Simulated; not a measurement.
**Charge state +1 of Ca_Al in AlN (P6_3mc)**

How does the lattice of AlN (P6_3mc) respond to Ca_Al at charge +1, and which states lie at the filling edge? The model is a cell of 72 host atoms with 1 Al taken out and 1 Ca put in.

Program: an electronic-structure code. Level of theory: plane-wave PAW DFT, r2SCAN and HSE06; relaxation and single points of a defect supercell at fixed charge in a uniform background. Results are calculated unless marked as measured.

Most raw output is cut from this account.

## Step 1: The starting structure

The cell holds 72 atoms: 35 Al, 36 N and 1 Ca. Cell: a = 9.320 Å, b = 9.320 Å, c = 9.956 Å, α = 90.0°, β = 90.0°, γ = 120.0°. It derives from AlN (space group P6_3mc). Nearest the centre at fractional (0.444, 0.556, 0.500): Ca34 at 0.00 Å, N11 at 1.89 Å, N43 at 1.89 Å, N35 at 1.89 Å, N40 at 1.90 Å, Al9 at 3.07 Å, Al13 at 3.07 Å, Al41 at 3.07 Å. The cell carries charge +1.

Structure file:

The host's dielectric constants go in as inputs: (4.49, 4.49, 4.72) for the electrons alone, (8.15, 8.15, 9.65) with the ions, computed on the host (DFPT, PBEsol, on the r2SCAN cell), and a cell off the functional's own equilibrium shifts the ionic part.

The cell's shortest repeat is 9.3 Å.

## Step 2: Relaxing the atoms, r2SCAN

Each atom starts 0.05 Å or so off its site in a random direction: a symmetric start keeps its symmetry, and would miss off-centre moves and Jahn–Teller distortions. Forces are taken at one point at (¼, ¼, ¼). The cell holds 1 electron fewer than the neutral one, with a uniform background that keeps it neutral on the whole.

A first try with fixed occupations did not converge (100 cycles in all, 54 s). This run has a Fermi–Dirac width of 0.01 eV.

The input, qp1.relax_smeared/input.yaml:

```yaml
crystal:
  lattice:
    - [3.10652185, 3.0e-08, 0.0]
    - [-1.55326095, 2.69032682, 0.0]
    - [0.0, 0.0, 4.97823886]
  atoms:
    - { symbol: Al, position: [0.666667, 0.333333, 0.499203] }
    - { symbol: Al, position: [0.333333, 0.666667, 0.999203] }
    - { symbol: "N", position: [0.666667, 0.333333, 0.880797] }
    - { symbol: "N", position: [0.333333, 0.666667, 0.380797] }
  supercell: [3, 3, 2]
  defects: [{ substitution: { at: 33, symbol: Ca } }]
total_charge: 1
basis:
  ecutwfc: 500
  xc_grid: 2
hamiltonian:
  xc: r2scan
  pseudopotentials: { kind: paw, paw: { folder: soft_1 } }
kpoints:
  mp_grid: { grid: [1, 1, 1], shift: [0.25, 0.25, 0.25] }
scf:
  occupations: { method: fermi_dirac, width: 0.01 }
  max_iter: 100
output:
  forces: true
  charged_corrections:
    epsilon: [4.49, 4.49, 4.72]
    static_epsilon: [8.15, 8.15, 9.65]
    defect_position: [0.444444, 0.555556, 0.499602]
relax:
  f_tol: 0.02
  max_steps: 60
  random_displacement: { amplitude: 0.05, seed: 9862 }
checkpoint:
  write: "../qp1.relax_smeared.run"
  compress: false
  write_wavefunctions: true
  write_every: 100000
```

The run is started by

```sh
dft run input.yaml --threads 8 --pin off --max-ram 18841MiB --backend cpu --events-out ev --progress --plain --runs-dir out
```

The job ended after 2.2 min (8 threads of Arm Neoverse V1, shared host; peak memory 1.7 GiB).

Relaxation path:

| step | energy less that of the first step (eV) | largest force component (eV/Å) |
| --- | --- | --- |
| 1 | 0.0000 | 8.0977 |
| 2 | -4.5493 | 3.5614 |
| 3 | -6.0080 | 0.2486 |
| 4 | -6.0289 | 0.1019 |
| 5 | -6.0369 | 0.1234 |
| 6 | -6.0400 | 0.0427 |
| 7 | -6.0398 | 0.0386 |
| 8 | -6.0400 | 0.0429 |
| 9 | -6.0398 | 0.0403 |
| 10 | -6.0402 | 0.0373 |
| 11 | -6.0404 | 0.0088 |
| 12 | -6.0404 | 0.0087 |

Relaxation steps 7, 9 were tried and not accepted.

The atoms that moved most (Å, from the sites as typed, ahead of the random displacement, the mean shift of all atoms taken out):

| atom | dx | dy | dz | length |
| --- | --- | --- | --- | --- |
| N35 | 0.312 | -0.182 | -0.108 | 0.377 |
| N43 | -0.018 | 0.305 | -0.098 | 0.321 |
| N11 | -0.271 | -0.135 | -0.099 | 0.319 |
| N40 | 0.005 | -0.002 | 0.220 | 0.220 |
| Ca34 | 0.042 | -0.024 | -0.142 | 0.150 |
| Al33 | 0.068 | -0.037 | -0.086 | 0.115 |
| N36 | 0.010 | -0.005 | 0.090 | 0.091 |
| Al41 | -0.003 | 0.063 | -0.065 | 0.090 |

The largest force component ends at 0.0087 eV/Å, within the tolerance of 0.02 eV/Å. The energy fell by 6.04 eV, counted from the randomly displaced start.

Neighbours of Ca34 at the end:

| atom | distance (Å) |
| --- | --- |
| N35 | 2.178 |
| N11 | 2.190 |
| N43 | 2.192 |
| N40 | 2.261 |
| N36 | 2.847 |
| Al33 | 3.040 |
| Al9 | 3.058 |
| Al41 | 3.059 |

## Step 3: Geometry, HSE06

A change of functional changes the forces, most of all where a carrier localises, so the structure is relaxed again under HSE06.

The input, qp1.hrelax/input.yaml:

```yaml
crystal:
  checkpoint: "../qp1.relax_smeared.run"
  host: checkpoint
total_charge: 1
basis:
  ecutwfc: 420
  xc_grid: 2
hamiltonian:
  xc: hse06
  pseudopotentials: { kind: paw, paw: { folder: soft_1 } }
kpoints:
  mp_grid: { grid: [1, 1, 1], shift: [0.25, 0.25, 0.25] }
scf:
  occupations: { method: fermi_dirac, width: 0.01 }
  max_iter: 100
output:
  forces: true
  charged_corrections:
    epsilon: [4.49, 4.49, 4.72]
    static_epsilon: [8.15, 8.15, 9.65]
    defect_position: [0.444444, 0.555556, 0.499602]
relax:
  f_tol: 0.03
  max_steps: 40
  escape_saddle: false
checkpoint:
  write: "../qp1.hrelax.run"
  compress: false
  write_wavefunctions: true
  write_every: 100000
```

Elapsed: 11 min, on 8 threads; peak memory 2.3 GiB; 88 min of CPU time.

Step by step:

| step | energy less that of the first step (eV) | largest force component (eV/Å) |
| --- | --- | --- |
| 1 | 0.0000 | 0.2700 |
| 2 | -0.0231 | 0.2333 |
| 3 | -0.0111 | 0.4722 |
| 4 | -0.0429 | 0.0550 |
| 5 | -0.0444 | 0.0534 |
| 6 | -0.0449 | 0.0205 |

Relaxation step 3 was tried and not accepted.

The atoms that moved most (Å):

| atom | dx | dy | dz | length |
| --- | --- | --- | --- | --- |
| N40 | 0.003 | -0.001 | -0.061 | 0.061 |
| Ca34 | 0.019 | -0.008 | -0.054 | 0.058 |
| N35 | 0.042 | -0.026 | -0.002 | 0.049 |
| Al33 | 0.012 | -0.009 | -0.026 | 0.030 |
| Al26 | -0.005 | -0.018 | 0.020 | 0.028 |
| Al58 | 0.013 | 0.012 | 0.020 | 0.027 |
| Al13 | 0.021 | 0.013 | -0.005 | 0.025 |
| Al45 | -0.001 | -0.024 | -0.005 | 0.024 |

The largest force component ends at 0.0205 eV/Å, within the tolerance of 0.03 eV/Å. The energy fell by 0.04 eV.

Neighbours of Ca34 at the end:

| atom | distance (Å) |
| --- | --- |
| N35 | 2.194 |
| N11 | 2.194 |
| N43 | 2.196 |
| N40 | 2.255 |
| N36 | 2.772 |
| Al33 | 3.014 |
| Al41 | 3.033 |
| Al9 | 3.033 |

## Step 4: Single point on the relaxed structure

This run also reports how far each state near the gap is spread.

The input, qp1.hyb/input.yaml:

```yaml
crystal:
  checkpoint: "../qp1.hrelax.run"
  host: checkpoint
total_charge: 1
basis:
  ecutwfc: 420
  xc_grid: 2
hamiltonian:
  xc: hse06
  pseudopotentials: { kind: paw, paw: { folder: soft_1 } }
kpoints:
  mp_grid: { grid: [1, 1, 1], shift: [0.25, 0.25, 0.25] }
scf:
  occupations: { method: fermi_dirac, width: 0.01 }
  max_iter: 100
output:
  forces: true
  charged_corrections:
    epsilon: [4.49, 4.49, 4.72]
    static_epsilon: [8.15, 8.15, 9.65]
    defect_position: [0.444444, 0.555556, 0.499602]
  eigenvalues: true
  eigenstates: { localisation: true }
  populations: true
checkpoint:
  read: "../qp1.hrelax.run"
  write: "../qp1.hyb.run"
  compress: false
  write_wavefunctions: false
  write_every: 100000
```

Wall time 77 s (8 threads); peak memory 2.1 GiB.

From eigenstates.tsv, first k-point; energies on the run's zero. The participation number counts the atoms that a state is spread over, of 72; bands count from 0.

| spin | band | energy (eV) | occupation | participation | largest share on | share |
| --- | --- | --- | --- | --- | --- | --- |
| both | 141 | 5.876 | 2.00 | 39.2 | N40 | 0.05 |
| both | 142 | 5.944 | 2.00 | 39.8 | N31 | 0.05 |
| both | 143 | 5.994 | 2.00 | 40.6 | N23 | 0.04 |
| both | 144 | 6.096 | 2.00 | 41.4 | N68 | 0.04 |
| both | 145 | 6.221 | 2.00 | 11.6 | N11 | 0.19 |
| both | 146 | 6.458 | 2.00 | 6.8 | N40 | 0.35 |
| both | 147 | 6.920 | 0.00 | 7.7 | N35 | 0.25 |
| both | 148 | 12.785 | 0.00 | 22.6 | Ca34 | 0.16 |
| both | 149 | 12.952 | 0.00 | 41.7 | Ca34 | 0.08 |
| both | 150 | 13.099 | 0.00 | 33.0 | Ca34 | 0.12 |
| both | 151 | 13.172 | 0.00 | 50.3 | Ca34 | 0.08 |

Under HSE06 at one point at (¼, ¼, ¼), the highest filled state is spread over 7 of 72 atoms, and the lowest empty one, 0.46 eV above it, is spread over 8 of 72 atoms.

Valence electrons by atom (Löwdin), nearest atoms first, with the excess over far atoms of the same element, which can also hold differences between inequivalent host sites (the log counts sites from 0):

| atom | distance from the centre (Å) | electrons | excess |
| --- | --- | --- | --- |
| Ca34 | 0.21 | 8.163 | - |
| N40 | 2.06 | 6.155 | 0.119 |
| N11 | 2.20 | 6.010 | -0.026 |
| N43 | 2.22 | 6.005 | -0.031 |
| N35 | 2.32 | 5.903 | -0.133 |
| N36 | 2.97 | 6.022 | -0.014 |
| Al13 | 3.10 | 1.907 | 0.034 |
| Al45 | 3.10 | 1.907 | 0.034 |

## Step 5: Outcome

| Property | Result |
| --- | --- |
| charge | +1 |
| total moment | none, the run has no spin polarisation |
| energy over the lowest state of this charge, uncorrected | 0.78 eV |
| energy gained in the first finished relaxation of this state as set up | 6.04 eV, from the randomly displaced start |
| largest displacement from the ideal sites (HSE06) | 0.42 Å, counted against the far atoms |
| neighbours of Ca34 (HSE06) | N 2.19, N 2.19, N 2.20, N 2.25, N 2.77, Al 3.01, Al 3.03, Al 3.03 Å |
| move of Ca34 off its site | 0.21 Å |
| highest filled state at the first k-point | spread over 7 of 72 atoms |
| lowest empty state at the first k-point | 0.46 eV above it, spread over 8 of 72 atoms |

What this shows: At charge +1 the cell relaxes by 6.04 eV from its start (a figure that depends in part on that start) in its first finished relaxation; after the last one (HSE06) atoms stand up to 0.42 Å from the ideal sites; at the first k-point the highest filled state is spread over 7 of 72 atoms and the lowest empty one lies 0.46 eV above it. Another run of this charge, with another spin or start, lies 0.78 eV lower under HSE06 at one point at (¼, ¼, ¼), so this is not the ground state. The energy fell by 6.040 eV from the randomly displaced start; against the sites as typed, N35 ends farthest off, by 0.38 Å, once the mean shift is taken out. Under HSE06, from the first step to the last the energy fell by 0.045 eV, and the largest move was 0.06 Å (N40). Fixed occupations did not converge here, and a width of 0.01 eV did. Limits: one k-point off the zone centre stands for the whole zone.

[Logs are printed without paths, hosts, clocks, repeated set-up lines and the standing remarks that a program may print on its own settings, such as how far it seeks lower states.]

[Hosts, paths, dates, database ids (printed as entryN), source tags and the programs' standing remarks are cut or masked in the printed files.]

[A defect's name tells the site on which it was built; relaxed atoms can leave that site.]

[For some hosts the program warned that the k-mesh of the response run may be too coarse for force constants and the static dielectric constant; such warnings are not shown here.]
